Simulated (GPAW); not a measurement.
Two runs on MoSe2 (P6_3/mmc).

The database entry behind the starting cell has ideal inner coordinates that were not refined, so it need not match the best structure at ambient conditions.

Symmetry: P6_3/mmc, No. 194, hexagonal system. The conventional cell has a = 3.288 Å, b = 3.288 Å, c = 12.900 Å, α = 90.00°, β = 90.00°, γ = 120.00°. Nearest to Mo lie 6 Se at 2.49 Å. Nearest to Se lie 3 Mo at 2.49 Å. Farther neighbours and most contacts between anions are not listed.

```
Mo Se
1.0
     3.28800    0.00000    0.00000
    -1.64400    2.84749    0.00000
     0.00000    0.00000   12.90000
Mo Se
2 4
Direct
  0.33333 0.66667 0.25000
  0.66667 0.33333 0.75000
  0.33333 0.66667 0.62500
  0.66667 0.33333 0.12500
  0.33333 0.66667 0.87500
  0.66667 0.33333 0.37500
```

The cell and positions come from the Crystallography Open Database and are kept as given unless a step says otherwise.

The first (GPAW, G0W0 on PBE, PAW, 6×6×1 mesh, 274 bands, screening to 100 eV, Godby-Needs plasmon pole) moved the gap on the mesh from 0.87 eV to 1.45 eV.

**Question.** What gap does the second give (GPAW, G0W0 with rALDA vertex on PBE, PAW, 6×6×1 mesh, 127 bands, screening to 60 eV, Godby-Needs plasmon pole)?

1.38 eV, that is −0.07 eV from the first. 

These stock PAW sets were not made for GW; the filled d or f shell of Se lies in the frozen core, which bears on start and correction.

In the G0W0 with rALDA vertex run levels were corrected at 2 k points alone, so a gap called «on the mesh» is the least over those, and an edge elsewhere would be missed.

Measured cost of this study's runs, whether or not they are used above (GPAW, PBE, MoSe2, 6 atoms, k-mesh 6×6×1, cutoff 450 eV), on shared hosts:

| run | bands | screening cutoff | frequencies | hardware | wall time |
| --- | --- | --- | --- | --- | --- |
| states at fixed density | 284 | – | – | 7 MPI ranks of AMD EPYC 7B13 (Zen 3) | 20 s |
| GW | 274 | 100 eV | plasmon pole | 8 MPI ranks of AMD EPYC 7B13 (Zen 3) | 12 min |
| GW | 127 | 60 eV | plasmon pole | 8 MPI ranks of AMD EPYC 7B13 (Zen 3) | 1.7 min |

Each time is that of one step. Some steps read the files of earlier runs, which need not all be listed here.

[Paths, hosts, dates, memory and timing lines, banners, echoed tables and standing remarks are left out of the program output.]

[Logs are printed without paths, hosts, clocks, repeated set-up lines and the standing remarks that a program may print on its own settings, such as how far it seeks lower states.]

[Runs of the session that timed out or met a known fault of the program may be left out.]

[Hosts, paths, dates, database ids (printed as entryN), source tags and the programs' standing remarks are cut or masked in the printed files.]
